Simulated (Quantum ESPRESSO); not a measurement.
# Calculated records

## AgBr (Fm-3m): cell and dielectric tensors by ph.x

It takes space group Fm-3m (No. 225, cubic). The conventional cell has a = 5.654 Å, b = 5.654 Å, c = 5.654 Å, α = 90.00°, β = 90.00°, γ = 90.00°. Nearest to Ag lie 6 Br at 2.83 Å. Nearest to Br lie 6 Ag at 2.83 Å. Farther neighbours and most contacts between anions are not listed.

```yaml
method: Quantum ESPRESSO plane-wave DFT, PBEsol, GBRV 1.5 PBEsol potentials; DFPT dielectric tensors, Born charges and zone-centre modes of the host (and 1 further level or step)
program: Quantum ESPRESSO 7.5
settings_of_one_run: pp set GBRV 1.5 PBEsol, k points 8x8x8 Gamma-centred, cutoff 544.228 eV, 17 bands, potential files Br: br_pbesol_v1.4.uspp.F.UPF, Ag: ag_pbesol_v1.4.uspp.F.UPF, valence Br: 7.0, Ag: 19.0 e, potential kinds Br: us, Ag: us, cell from relaxed with Quantum ESPRESSO at this level in an earlier run
cost: 2 runs, 2 min in all on 4 MPI ranks of Arm Neoverse V1, shared host (the runs of this entry)
electronic_dielectric_constant_mean: 6.59
static_dielectric_constant_mean: 12.93
lowest_optical_mode: 92 cm⁻¹
highest_optical_mode_without_the_long_range_field: 92 cm⁻¹
```

The electrons alone screen by 6.59 on average and the ions raise this to 12.93, so the ions give 49 % of the static constant. All optical modes are real, so the cell is stable against zone-centre distortions; other wavevectors weren't tested.

[Logs are printed without paths, hosts, clocks, repeated set-up lines and the standing remarks that a program may print on its own settings, such as how far it seeks lower states.]

[Hosts, paths, dates, database ids (printed as entryN), source tags and the programs' standing remarks are cut or masked in the printed files.]
